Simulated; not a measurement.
**Magnetic state of ZrNiF6 from several starts**

Aim: find out whether ZrNiF6 carries moments, and which collinear order costs least.

Calculated with an electronic-structure code; PBEsol with U = 6 eV on Ni d; plane-wave spin-polarised DFT, collinear, default PAW files, self-consistent single point.

### Step 1. Set-up

Symmetry: Fm-3m, No. 225, cubic system. The conventional cell has a = 7.991 Å, b = 7.991 Å, c = 7.991 Å, α = 90.00°, β = 90.00°, γ = 90.00°. Nearest to Zr lie 6 F at 2.01 Å. Nearest to Ni lie 6 F at 1.98 Å. F has 1 Ni at 1.98 Å and 1 Zr at 2.01 Å nearest. Farther neighbours and most contacts between anions are not listed.

As a file:

```cif
data_structure
_symmetry_space_group_name_H-M 'Fm-3m'
_symmetry_Int_Tables_number 225
_cell_length_a 7.9911
_cell_length_b 7.9911
_cell_length_c 7.9911
_cell_angle_alpha 90.000
_cell_angle_beta 90.000
_cell_angle_gamma 90.000
_cell_volume 510.30
loop_
_atom_site_label
_atom_site_type_symbol
_atom_site_symmetry_multiplicity
_atom_site_Wyckoff_symbol
_atom_site_fract_x
_atom_site_fract_y
_atom_site_fract_z
_atom_site_occupancy
Zr1 Zr 4 a 0.00000 0.00000 0.00000 1
Ni1 Ni 4 b 0.50000 0.00000 0.00000 1
F1 F 24 e 0.25177 0.00000 0.00000 1
```

### Step 2. Start 1: ferro +

A self-consistent run from these starting moments shows which magnetic state they lead to.

All moments start parallel, the simplest order.

input.yaml

```yaml
crystal:
  lattice:
    - [0.0, 3.9955591, 3.9955591]
    - [3.9955591, 0.0, 3.9955591]
    - [3.9955591, 3.9955591, 0.0]
  atoms:
    - { symbol: Zr, position: [0.0, 0.0, 0.0] }
    - { symbol: Ni, position: [0.5, 0.5, 0.5], spin: 2.0 }
    - { symbol: F, position: [0.74822976, 0.25177024, 0.25177024] }
    - { symbol: F, position: [0.25177024, 0.74822976, 0.74822976] }
    - { symbol: F, position: [0.25177024, 0.74822976, 0.25177024] }
    - { symbol: F, position: [0.74822976, 0.25177024, 0.74822976] }
    - { symbol: F, position: [0.25177024, 0.25177024, 0.74822976] }
    - { symbol: F, position: [0.74822976, 0.74822976, 0.25177024] }
magnetization:
  spin_polarized: true
kpoints:
  mp_grid: { grid: [6, 6, 6] }
hamiltonian:
  xc: pbesol
  hubbard:
    sites: [{ species: Ni, l: d, u_eff: 6.0 }]
    projectors: ortho-atomic
scf:
  occupations: { method: fermi_dirac, width: 0.05 }
checkpoint:
  write: ground.run
  compress: false
  write_wavefunctions: false
  write_every: 100000
```

Run with:

```sh
$ dft run input.yaml --threads 4 --pin off --max-ram 8192MiB --backend cpu --events-out ev --progress --plain --runs-dir out
```

Numbers of over 12 decimals in the logs are rounded to 6 here.

The program printed:

```text
Engine: dft, x86_64-unknown-linux-gnu
Pseudopotentials: kind: paw
Pseudopotential: Zr, paw, valence charge 12, recommended cutoff 420 eV (normal), Zr.paw
Pseudopotential: Ni, paw, valence charge 18, recommended cutoff 420 eV (normal), Ni.paw
Pseudopotential: F, paw, valence charge 7, recommended cutoff 420 eV (normal), F.paw
Functional definition: PBEsol
  exchange = pbesol_x
  correlation = pbesol_c
Crystal: 8 atoms, lattice volume = 127.574 Å³
Basis set: ecut = 420 eV, 2445 PW (Γ)
Bands: 45, of which v1, the nominal top of the filled ones, is band 36 counted from 1 (35 counted from 0)
Symmetry: 48 space group operations
Space group: Fm-3m (ITA 225), of the structure as read, at distance tolerance 5.0e-5 Å
Magnetic group: BNS 225.116 (UNI 1618), of the structure as read, at distance tolerance 5.0e-5 Å
k-points: 16 of 216
Non-local potential: Zr, projectors of the file, l = 0: 3, l = 1: 2, l = 2: 2, l = 3: 2
Non-local potential: Ni, projectors of the file, l = 0: 3, l = 1: 2, l = 2: 3, l = 3: 1
Non-local potential: F, projectors of the file, l = 0: 2, l = 1: 2, l = 2: 1
PAW form: soft (Blöchl's): semilocal exchange-correlation on the pseudo side does not see the compensation charge
PAW frozen core: Zr, regenerated for the run's functional, and the local potential with it (the file was generated under x = pbe(κ = 0.804, μ = 0.219515), c = pbe(β = 0.066725))
PAW frozen core: Ni, regenerated for the run's functional, and the local potential with it (the file was generated under x = pbe(κ = 0.804, μ = 0.219515), c = pbe(β = 0.066725))
PAW frozen core: F, regenerated for the run's functional, and the local potential with it (the file was generated under x = pbe(κ = 0.804, μ = 0.219515), c = pbe(β = 0.066725))
PAW one-centre angular grid: Zr, 590 points (default); XC on 64 Gauss nodes
PAW one-centre angular grid: Ni, 590 points (default); XC on 64 Gauss nodes
PAW one-centre angular grid: F, 110 points (default); XC on 64 Gauss nodes
Initial density: superposition of atomic densities (chi_scale 0.1, normalization cell, long waves kept (reshape's long-wave potential 0.01 eV rms))
Starting moments: Σ|m| = 2 μB on 1 of 8 sites
Initial wavefunctions: pseudopotential atomic-orbital guess
Functional: x = pbesol(κ = 0.804, μ = 0.123457), c = pbesol(β = 0.046)
SCF iter   1: F=—  HF=-14761.334332 eV  |F-HF|=—  |Δ(HF+E_count)|=         —  Δρ=2.39e-1 (↑9.41e-2 ↓2.39e-1)  dr2=1.09e2  dr2_m=7.93e0  M=0.052 μB ∫|m|=0.113 μB  β_m=0.30  ethr=3.10e-3  ⟨swp⟩=6.9  Hψ=5749  notcnv=0  defer=1
preconditioner: auto → none  [metal: Δε(μ)=0.007 eV  Ē_g=16.008 eV  σ=0.050 eV  W_gap=0.03  n_scr=26 (ndim 8)  ℏωp=25.9 eV  f_vac=0.242  D(μ)=9.80/eV (n_scr^D=112)  sad-step TF]
SCF iter   2: F=—  HF=-14740.812170 eV  |F-HF|=—  |Δ(HF+E_count)|=    2.05e1  Δρ=4.39e-2 (↑2.88e-2 ↓4.39e-2)  dr2=4.38e0  dr2_m=4.92e-1  M=2.000 μB ∫|m|=2.014 μB  β_m=1.00  ethr=3.10e-3  ⟨swp⟩=3.9  Hψ=3992  notcnv=0  defer=78
preconditioner: auto → Resta (q_TF=auto, 2.480 Å⁻¹)  ε∞=3.7  [insulator: Δε(μ)=0.460 eV  Ē_g=15.626 eV  σ=0.050 eV  W_gap=0.98  n_scr=26 (ndim 8)  ℏωp=25.9 eV  f_vac=0.236  D(μ)=0.07/eV (n_scr^D=0)  ε∞_Penn≈3.7]
spin=Collinear: Resta preconditioning applied to the charge; magnetization (m = ρ↑ − ρ↓) channel mixes plain (no charge-response kernel on spin).
SCF iter   3: F=—  HF=-14740.361417 eV  |F-HF|=—  |Δ(HF+E_count)|=   4.51e-1  Δρ=2.47e-2 (↑2.23e-2 ↓2.47e-2)  dr2=1.59e0  dr2_m=1.39e-1  M=2.000 μB ∫|m|=2.057 μB  β_m=1.00  ethr=3.10e-3  ⟨swp⟩=2.2  Hψ=2342  notcnv=0  defer=81
SCF iter   4: F=—  HF=-14740.792223 eV  |F-HF|=—  |Δ(HF+E_count)|=   4.31e-1  Δρ=9.92e-3 (↑8.65e-3 ↓9.92e-3)  dr2=1.20e-1  dr2_m=7.36e-2  M=2.000 μB ∫|m|=2.062 μB  β_m=1.00  ethr=2.20e-3  ⟨swp⟩=3.3  Hψ=3056  notcnv=0  defer=85
SCF iter   5: F=—  HF=-14741.438552 eV  |F-HF|=—  |Δ(HF+E_count)|=   6.46e-1  Δρ=1.14e-2 (↑5.18e-3 ↓1.14e-2)  dr2=2.40e-1  dr2_m=1.59e-2  M=2.000 μB ∫|m|=2.058 μB  β_m=1.00  ethr=1.66e-4  ⟨swp⟩=2.6  Hψ=2907  notcnv=0  defer=116
SCF iter   6: F=—  HF=-14741.793010 eV  |F-HF|=—  |Δ(HF+E_count)|=   3.54e-1  Δρ=5.61e-3 (↑4.23e-3 ↓5.61e-3)  dr2=9.91e-2  dr2_m=9.71e-4  M=2.000 μB ∫|m|=2.051 μB  β_m=0.30  ethr=1.66e-4  ⟨swp⟩=2.4  Hψ=2388  notcnv=0  defer=120
Mixer restart at iter 6: flushing history
spin-set hold released at iteration 6 (site moments contracting): the magnetisation degrees of freedom join the quasi-Newton model from the next iteration; the mixer history was flushed
SCF iter   7: F=—  HF=-14741.995979 eV  |F-HF|=—  |Δ(HF+E_count)|=   2.03e-1  Δρ=3.05e-3 (↑1.44e-3 ↓3.05e-3)  dr2=2.81e-2  dr2_m=1.59e-3  M=2.000 μB ∫|m|=2.050 μB  β_m=0.61  ethr=1.38e-4  ⟨swp⟩=2.0  Hψ=2769  notcnv=0  defer=120
SCF iter   8: F=—  HF=-14742.242108 eV  |F-HF|=—  |Δ(HF+E_count)|=   2.46e-1  Δρ=4.09e-3 (↑1.92e-3 ↓4.09e-3)  dr2=3.11e-2  dr2_m=1.86e-3  M=2.000 μB ∫|m|=2.047 μB  β_m=0.55  ethr=3.90e-5  ⟨swp⟩=2.5  Hψ=2825  notcnv=0  defer=125
SCF iter   9: F=—  HF=-14742.237795 eV  |F-HF|=—  |Δ(HF+E_count)|=   4.31e-3  Δρ=8.17e-4 (↑8.17e-4 ↓6.99e-4)  dr2=8.46e-4  dr2_m=4.64e-4  M=2.000 μB ∫|m|=2.044 μB  β_m=0.77  ethr=3.90e-5  ⟨swp⟩=2.0  Hψ=2782  notcnv=0  defer=125
SCF iter  10: F=—  HF=-14742.239060 eV  |F-HF|=—  |Δ(HF+E_count)|=   1.26e-3  Δρ=3.21e-4 (↑2.69e-4 ↓3.21e-4)  dr2=3.20e-4  dr2_m=2.22e-6  M=2.000 μB ∫|m|=2.042 μB  β_m=0.68  ethr=1.18e-6  ⟨swp⟩=2.0  Hψ=2510  notcnv=0  defer=125
SCF iter  11: F=—  HF=-14742.239081 eV  |F-HF|=—  |Δ(HF+E_count)|=   2.08e-5  Δρ=1.05e-4 (↑9.13e-5 ↓1.05e-4)  dr2=3.98e-5  dr2_m=9.37e-7  M=2.000 μB ∫|m|=2.042 μB  β_m=0.84  ethr=4.44e-7  ⟨swp⟩=2.1  Hψ=2133  notcnv=0  defer=125
SCF iter  12: F=—  HF=-14742.239134 eV  |F-HF|=—  |Δ(HF+E_count)|=   5.34e-5  Δρ=3.18e-5 (↑2.52e-5 ↓3.18e-5)  dr2=7.03e-6  dr2_m=3.71e-8  M=2.000 μB ∫|m|=2.042 μB  β_m=0.92  ethr=5.53e-8  ⟨swp⟩=2.1  Hψ=1801  notcnv=0  defer=125
SCF iter  13: F=—  HF=-14742.239142 eV  |F-HF|=—  |Δ(HF+E_count)|=   7.92e-6  Δρ=9.67e-6 (↑9.16e-6 ↓9.67e-6)  dr2=5.01e-7  dr2_m=5.13e-10  M=2.000 μB ∫|m|=2.042 μB  β_m=0.96  ethr=9.76e-9  ⟨swp⟩=2.0  Hψ=1958  notcnv=0  defer=125
SCF iter  14: F=-14742.239142 eV  HF=-14742.239142 eV  |F-HF|=9.53e-10  |Δ(HF+E_count)|=   2.96e-7  Δρ=1.11e-6 (↑1.11e-6 ↓1.03e-6)  dr2=6.02e-9  dr2_m=2.21e-10  M=2.000 μB ∫|m|=2.042 μB  ethr=1.39e-10  ⟨swp⟩=1.3  Hψ=3507  notcnv=0
SCF 1 converged in 14 iterations: F = -14742.239142 eV  dr2 = 6.02e-9
  greatest PAW one-centre occupation: 1.002 electrons in one spin orbital (limit 2), on the Ni atom at site 1 (counted from 0), in its partial waves of l = 1
Symmetry: 8 space group operations
k-points: 36 of 216
Initial density: read from a saved state, or passed on in memory by an earlier SCF of this step, an earlier step, the calling program or the single point that the run made first
Starting moments: Σ|m| = 2 μB on 1 of 8 sites; this step starts from the density that it was given
Initial wavefunctions: those read from a saved state, or passed on in memory by an earlier step or the calling program
iter 1 solved again at ethr=8.43e-12 eV; its pass at ethr=1.39e-6 eV (dr2=6.07e-9 eV) is discarded
SCF iter   1: F=—  HF=-14742.239142 eV  |F-HF|=—  |Δ(HF+E_count)|=         —  Δρ=1.13e-6 (↑1.13e-6 ↓1.06e-6)  dr2=6.07e-9  dr2_m=2.19e-10  M=2.000 μB ∫|m|=2.042 μB  ethr=8.43e-12  ⟨swp⟩=1.0  Hψ=14735  notcnv=0
preconditioner: auto → Resta (q_TF=auto, 2.480 Å⁻¹)  ε∞=3.5  [insulator: Δε(μ)=5.421 eV  Ē_g=16.294 eV  σ=0.050 eV  W_gap=1.00  n_scr=26 (ndim 8)  ℏωp=25.9 eV  f_vac=0.310  D(μ)=0.00/eV (n_scr^D=0)  ε∞_Penn≈3.5]
spin=Collinear: Resta preconditioning applied to the charge; magnetization (m = ρ↑ − ρ↓) channel mixes plain (no charge-response kernel on spin).
an SCF along what the orbitals of the run's state read of its open shells (or to have them read: on a GPU, or by another smearing), with 40 of the crystal's symmetry operations given up (36 k-points in place of 16), reached no lower state that the run goes on to. This is no proof of a minimum
SCF converged after 14 iterations
Magnetization: 2.0000 μB (37.0000 up, 35.0000 down)
Absolute magnetization: 2.0410 μB (∫|ρ↑−ρ↓|, with the PAW one-centre terms)
Spin contamination: 0.0015 ħ² per cell (⟨S²⟩ above its minimum at these occupations)
Per-site moments (μB) at R_I (Å): [(0.011558, 0.829919), (1.758741, 0.818249), (0.023978, 0.818249), (0.023978, 0.818249), (0.023978, 0.818249), (0.023978, 0.818249), (0.023978, 0.818249), (0.023978, 0.818249)]
Free energy (F): -14742.239142 eV
Harris-Foulkes:  -14742.239142 eV  (|F-HF|=9.53e-10)
Internal energy: -14742.239142 eV  (E = F + TS)
E sigma→0 (E₀):  -14742.239142 eV
Fermi energy:    3.489578 eV
--- Per-component energies (eV) ---
  E_band       = -1093.404236
  E_kinetic    = 1839.956978
  E_local      = -11213.367859  (includes V_loc(G=0)·N_el)
  E_nonlocal   = 1163.473997
  E_hartree    = 4519.569558
  E_xc         = -711.108089
  E_vxc        = -900.456581  (∫ρ·V_xc dr)
  E_hubbard    = 0.610702  (on-site DFT+U / exact-exchange correction)
  E_vhub       = -23.350304  (the Hubbard potential's part of the band-sum identity)
  E_paw        = -5657.249831  (= ΣΔE_a)
  E_vpaw       = -998.803981  (= ΣTr[D̂ρ^β])
  E_aug_tail   = 0.012574  (compensation charges beyond the density's cutoff)
  E_ewald      = -4684.754836
  E_core_change = 0.617665  (= ΣΔE_core)
  E_smearing   = -0.000000  (= −TS)
  E_closure    = -0.000000  (closes the sum)
  Σ components = -14742.239142   (vs F -14742.239142, Δ=0.00e0)
Occupation matrices written to <dir>
```

Run time: 6.4 s. Hardware: 4 threads of Intel Xeon Platinum 8488C (Sapphire Rapids), shared host; peak memory 1.1 GiB.

Reading the cycles: dr2 is the Hartree energy of the density residual (eV), the measure of convergence; HF is the Harris–Foulkes estimate of the energy, which meets the free energy F at convergence.

Site moment by atom:

```csv
atom,site moment (μB)
Zr1,0.01
Ni2,1.76
F3,0.02
F4,0.02
F5,0.02
F6,0.02
F7,0.02
F8,0.02
```

The run ends ferromagnetic, with moments up to 1.76 μB.

### Step 3. Order 2, typed as antiferro q=(0,1/2,1/2) +−

Wavevectors q are in fractions of the reciprocal vectors of the first cell as typed.

Opposed moments come next; the k mesh has the same density, so that energies compare.

The shells start from the occupation matrices of the lowest run so far, in the hope that the orders share one orbital state.

The cell is doubled to 16 atoms to hold this order.

input.yaml

```yaml
crystal:
  lattice:
    - [0.0, 3.9955591, 3.9955591]
    - [7.9911182, 0.0, 7.9911182]
    - [7.9911182, 3.9955591, 3.9955591]
  atoms:
    - { symbol: Zr, position: [0.0, 0.0, 0.0] }
    - { symbol: Zr, position: [0.0, 0.5, 0.0] }
    - { symbol: Ni, position: [0.5, 0.0, 0.5], spin: 2.0 }
    - { symbol: Ni, position: [0.5, 0.5, 0.5], spin: -2.0 }
    - { symbol: F, position: [0.74822976, 0.0, 0.25177024] }
    - { symbol: F, position: [0.74822976, 0.5, 0.25177024] }
    - { symbol: F, position: [0.25177024, 0.0, 0.74822976] }
    - { symbol: F, position: [0.25177024, 0.5, 0.74822976] }
    - { symbol: F, position: [0.25177024, 0.24822976, 0.25177024] }
    - { symbol: F, position: [0.25177024, 0.74822976, 0.25177024] }
    - { symbol: F, position: [0.74822976, 0.75177024, 0.74822976] }
    - { symbol: F, position: [0.74822976, 0.25177024, 0.74822976] }
    - { symbol: F, position: [0.25177024, 0.75177024, 0.74822976] }
    - { symbol: F, position: [0.25177024, 0.25177024, 0.74822976] }
    - { symbol: F, position: [0.74822976, 0.24822976, 0.25177024] }
    - { symbol: F, position: [0.74822976, 0.74822976, 0.25177024] }
magnetization:
  spin_polarized: true
kpoints:
  mp_grid: { grid: [6, 3, 6] }
hamiltonian:
  xc: pbesol
  hubbard:
    occupation_matrices:
      a1_more:
        matrix:
          - [0.9966, 0.0, 0.0, 0.0, 0.0]
          - [0.0, 0.998, 0.0, 0.0, 0.0]
          - [0.0, 0.0, 0.998, 0.0, 0.0]
          - [0.0, 0.0, 0.0, 0.9966, 0.0]
          - [0.0, 0.0, 0.0, 0.0, 0.998]
      a1_less:
        matrix:
          - [0.1039, 0.0, 0.0, 0.0, 0.0]
          - [0.0, 0.9978, 0.0, 0.0, 0.0]
          - [0.0, 0.0, 0.9978, 0.0, 0.0]
          - [0.0, 0.0, 0.0, 0.1039, 0.0]
          - [0.0, 0.0, 0.0, 0.0, 0.9978]
    sites:
      - { site: 2, l: d, u_eff: 6.0, starting_ns: [{ spin: up, occupation_matrix: a1_more }, { spin: down, occupation_matrix: a1_less }] }
      - { site: 3, l: d, u_eff: 6.0, starting_ns: [{ spin: up, occupation_matrix: a1_less }, { spin: down, occupation_matrix: a1_more }] }
    projectors: ortho-atomic
scf:
  occupations: { method: fermi_dirac, width: 0.05 }
  lower_state_search: "off"
checkpoint:
  write: ground.run
  compress: false
  write_wavefunctions: false
  write_every: 100000
```

The program printed:

```text
basis.fft_grid_basis auto: the FFT boxes are laid along the combinations [[1, 0, 0], [0, 1, -1], [-1, 0, 1]] of the cell's own vectors, 5.651, 5.651 and 7.991 Å long. The dense box has 40×40×54 points. Along the cell's own vectors, as sized, it would have 40×80×72, 2.67 times as many. basis.fft_grid_basis: typed keeps the cell's own vectors: state it where this run's energies or levels are differenced outside the engine with another run's, or held beside a run that keeps those vectors.
[...]
Crystal: 16 atoms, lattice volume = 255.148 Å³
Basis set: ecut = 420 eV, 4943 PW (Γ), FFT grids on a1, a2−a3, −a1+a3
Bands: 90, of which v1, the nominal top of the filled ones, is band 72 counted from 1 (71 counted from 0)
Symmetry: 16 space group operations
[...]
k-points: 20 of 108
[...]
Starting moments: Σ|m| = 4 μB on 2 of 16 sites
Starting magnetic order: antiferromagnet; a translation exchanges its spin sublattices: spin-degenerate at every k-point
[...]
SCF iter   1: F=—  HF=-29517.835475 eV  |F-HF|=—  |Δ(HF+E_count)|=         —  Δρ=1.81e-1 (↑1.81e-1 ↓1.81e-1)  dr2=2.17e2  dr2_m=1.58e1  M=0.000 μB ∫|m|=0.202 μB  β_m=0.30  ethr=3.10e-3  ⟨swp⟩=5.0  Hψ=6684  notcnv=0  defer=108
[...]
SCF iter  13: F=-29484.478799 eV  HF=-29484.478799 eV  |F-HF|=4.17e-9  |Δ(HF+E_count)|=   2.20e-7  Δρ=1.41e-6 (↑1.41e-6 ↓1.41e-6)  dr2=2.00e-8  dr2_m=9.49e-10  M=0.000 μB ∫|m|=4.071 μB  ethr=6.94e-11  ⟨swp⟩=2.0  Hψ=5683  notcnv=0
SCF 1 converged in 13 iterations: F = -29484.478799 eV  dr2 = 2.00e-8
[...]
SCF converged after 13 iterations
Magnetization: 0.0000 μB (72.0000 up, 72.0000 down)
Absolute magnetization: 4.0697 μB (∫|ρ↑−ρ↓|, with the PAW one-centre terms)
[...]
Per-site moments (μB) at R_I (Å): [(-0.00386303, 0.829919), (0.00386303, 0.829919), (1.758671, 0.818249), (-1.758671, 0.818249), (0.024406, 0.818249), (-0.024406, 0.818249), (0.024406, 0.818249), (-0.024406, 0.818249), (0.024192, 0.818249), (-0.024192, 0.818249), (0.024192, 0.818249), (-0.024192, 0.818249), (0.024192, 0.818249), (-0.024192, 0.818249), (0.024192, 0.818249), (-0.024192, 0.818249)]
Free energy (F): -29484.478799 eV
[...]
Internal energy: -29484.478799 eV  (E = F + TS)
E sigma→0 (E₀):  -29484.478799 eV
Fermi energy:    3.499268 eV
[...]
--- Specified on-site occupations, and those of the state reported ---
  electrons in the specified blocks: 16.3768 specified, 16.3813 found
  site 3 (l=d) ↓: largest change of an orbital's occupation 0.0007; electrons 4.9872 specified, 4.9893 found; spectral distance 0.0013
  site 2 (l=d) ↑: largest change of an orbital's occupation 0.0007; electrons 4.9872 specified, 4.9893 found; spectral distance 0.0013
[...]
Occupation matrices written to <dir>
```

It took 7.4 s on 4 threads; peak memory 1.3 GiB.

Site moment by atom:

```csv
atom,site moment (μB)
Zr1,0.00
Zr2,0.00
Ni3,1.76
Ni4,-1.76
F5,0.02
F6,-0.02
F7,0.02
F8,-0.02
F9,0.02
F10,-0.02
F11,0.02
F12,-0.02
F13,0.02
F14,-0.02
F15,0.02
F16,-0.02
```

The run ends antiferromagnetic, with moments up to 1.76 μB.

### Step 4. Run 3 (antiferro q=(0,0,1/2) +−)

A self-consistent run from these starting moments shows which magnetic state they lead to.

The shells start from the occupation matrices of the lowest run so far, in the hope that the orders share one orbital state.

This order needs a doubled cell of 16 atoms.

This run holds the same structure in another cell (b 11.301 → 5.651 Å, c 9.787 → 11.301 Å, α 30.0 → 60.0°, β 54.7 → 60.0°).

input.yaml

```yaml
crystal:
  lattice:
    - [0.0, 3.9955591, 3.9955591]
    - [3.9955591, 0.0, 3.9955591]
    - [7.9911182, 7.9911182, 0.0]
  atoms:
    - { symbol: Zr, position: [0.0, 0.0, 0.0] }
    - { symbol: Zr, position: [0.0, 0.0, 0.5] }
    - { symbol: Ni, position: [0.5, 0.5, 0.25], spin: 2.0 }
    - { symbol: Ni, position: [0.5, 0.5, 0.75], spin: -2.0 }
    - { symbol: F, position: [0.74822976, 0.25177024, 0.12588512] }
    - { symbol: F, position: [0.74822976, 0.25177024, 0.62588512] }
    - { symbol: F, position: [0.25177024, 0.74822976, 0.37411488] }
    - { symbol: F, position: [0.25177024, 0.74822976, 0.87411488] }
    - { symbol: F, position: [0.25177024, 0.74822976, 0.12588512] }
    - { symbol: F, position: [0.25177024, 0.74822976, 0.62588512] }
    - { symbol: F, position: [0.74822976, 0.25177024, 0.37411488] }
    - { symbol: F, position: [0.74822976, 0.25177024, 0.87411488] }
    - { symbol: F, position: [0.25177024, 0.25177024, 0.37411488] }
    - { symbol: F, position: [0.25177024, 0.25177024, 0.87411488] }
    - { symbol: F, position: [0.74822976, 0.74822976, 0.12588512] }
    - { symbol: F, position: [0.74822976, 0.74822976, 0.62588512] }
magnetization:
  spin_polarized: true
kpoints:
  mp_grid: { grid: [6, 6, 3] }
hamiltonian:
  xc: pbesol
  hubbard:
    occupation_matrices:
      a1_more:
        matrix:
          - [0.9966, 0.0, 0.0, 0.0, 0.0]
          - [0.0, 0.998, 0.0, 0.0, 0.0]
          - [0.0, 0.0, 0.998, 0.0, 0.0]
          - [0.0, 0.0, 0.0, 0.9965, 0.0]
          - [0.0, 0.0, 0.0, 0.0, 0.998]
      a1_less:
        matrix:
          - [0.104, 0.0, 0.0, 0.0, 0.0]
          - [0.0, 0.9978, 0.0, 0.0, 0.0]
          - [0.0, 0.0, 0.9978, 0.0, 0.0]
          - [0.0, 0.0, 0.0, 0.104, 0.0]
          - [0.0, 0.0, 0.0, 0.0, 0.9978]
    sites:
      - { site: 2, l: d, u_eff: 6.0, starting_ns: [{ spin: up, occupation_matrix: a1_more }, { spin: down, occupation_matrix: a1_less }] }
      - { site: 3, l: d, u_eff: 6.0, starting_ns: [{ spin: up, occupation_matrix: a1_less }, { spin: down, occupation_matrix: a1_more }] }
    projectors: ortho-atomic
scf:
  occupations: { method: fermi_dirac, width: 0.05 }
  lower_state_search: "off"
checkpoint:
  write: ground.run
  compress: false
  write_wavefunctions: false
  write_every: 100000
```

The program printed:

```text
[...]
Free energy (F): -29484.483008 eV
[...]
Internal energy: -29484.483008 eV  (E = F + TS)
E sigma→0 (E₀):  -29484.483008 eV
Fermi energy:    3.448777 eV
[...]
--- Specified on-site occupations, and those of the state reported ---
  electrons in the specified blocks: 16.3770 specified, 16.3826 found
[...]
Occupation matrices written to <dir>
[key lines of the parts left out:]
SCF converged after 13 iterations
Magnetization: 0.0000 μB (72.0000 up, 72.0000 down)
```

Wall time 13 s (4 threads); peak memory 1.7 GiB.

Site moment by atom:

```csv
atom,site moment (μB)
Zr1,0.00
Zr2,0.00
Ni3,1.76
Ni4,-1.76
F5,0.02
F6,-0.02
F7,0.02
F8,-0.02
F9,0.02
F10,-0.02
F11,0.02
F12,-0.02
F13,0.02
F14,-0.02
F15,0.02
F16,-0.02
```

The run ends antiferromagnetic, with moments up to 1.76 μB, 0.295 meV an atom below the first run in free energy.

(Part 1 of 2 ends here.)

[Logs and program files are shortened in this print: banners, set-up blocks, solver, clock and traceback lines can be left out without a mark of their own.]

[Logs are printed without paths, hosts, clocks, repeated set-up lines and the standing remarks that a program may print on its own settings, such as how far it seeks lower states.]

[Hosts, paths, dates, database ids (printed as entryN), source tags and the programs' standing remarks are cut or masked in the printed files.]

[Where a cell is said to come from a database of computed structures, the database is the Materials Project.]
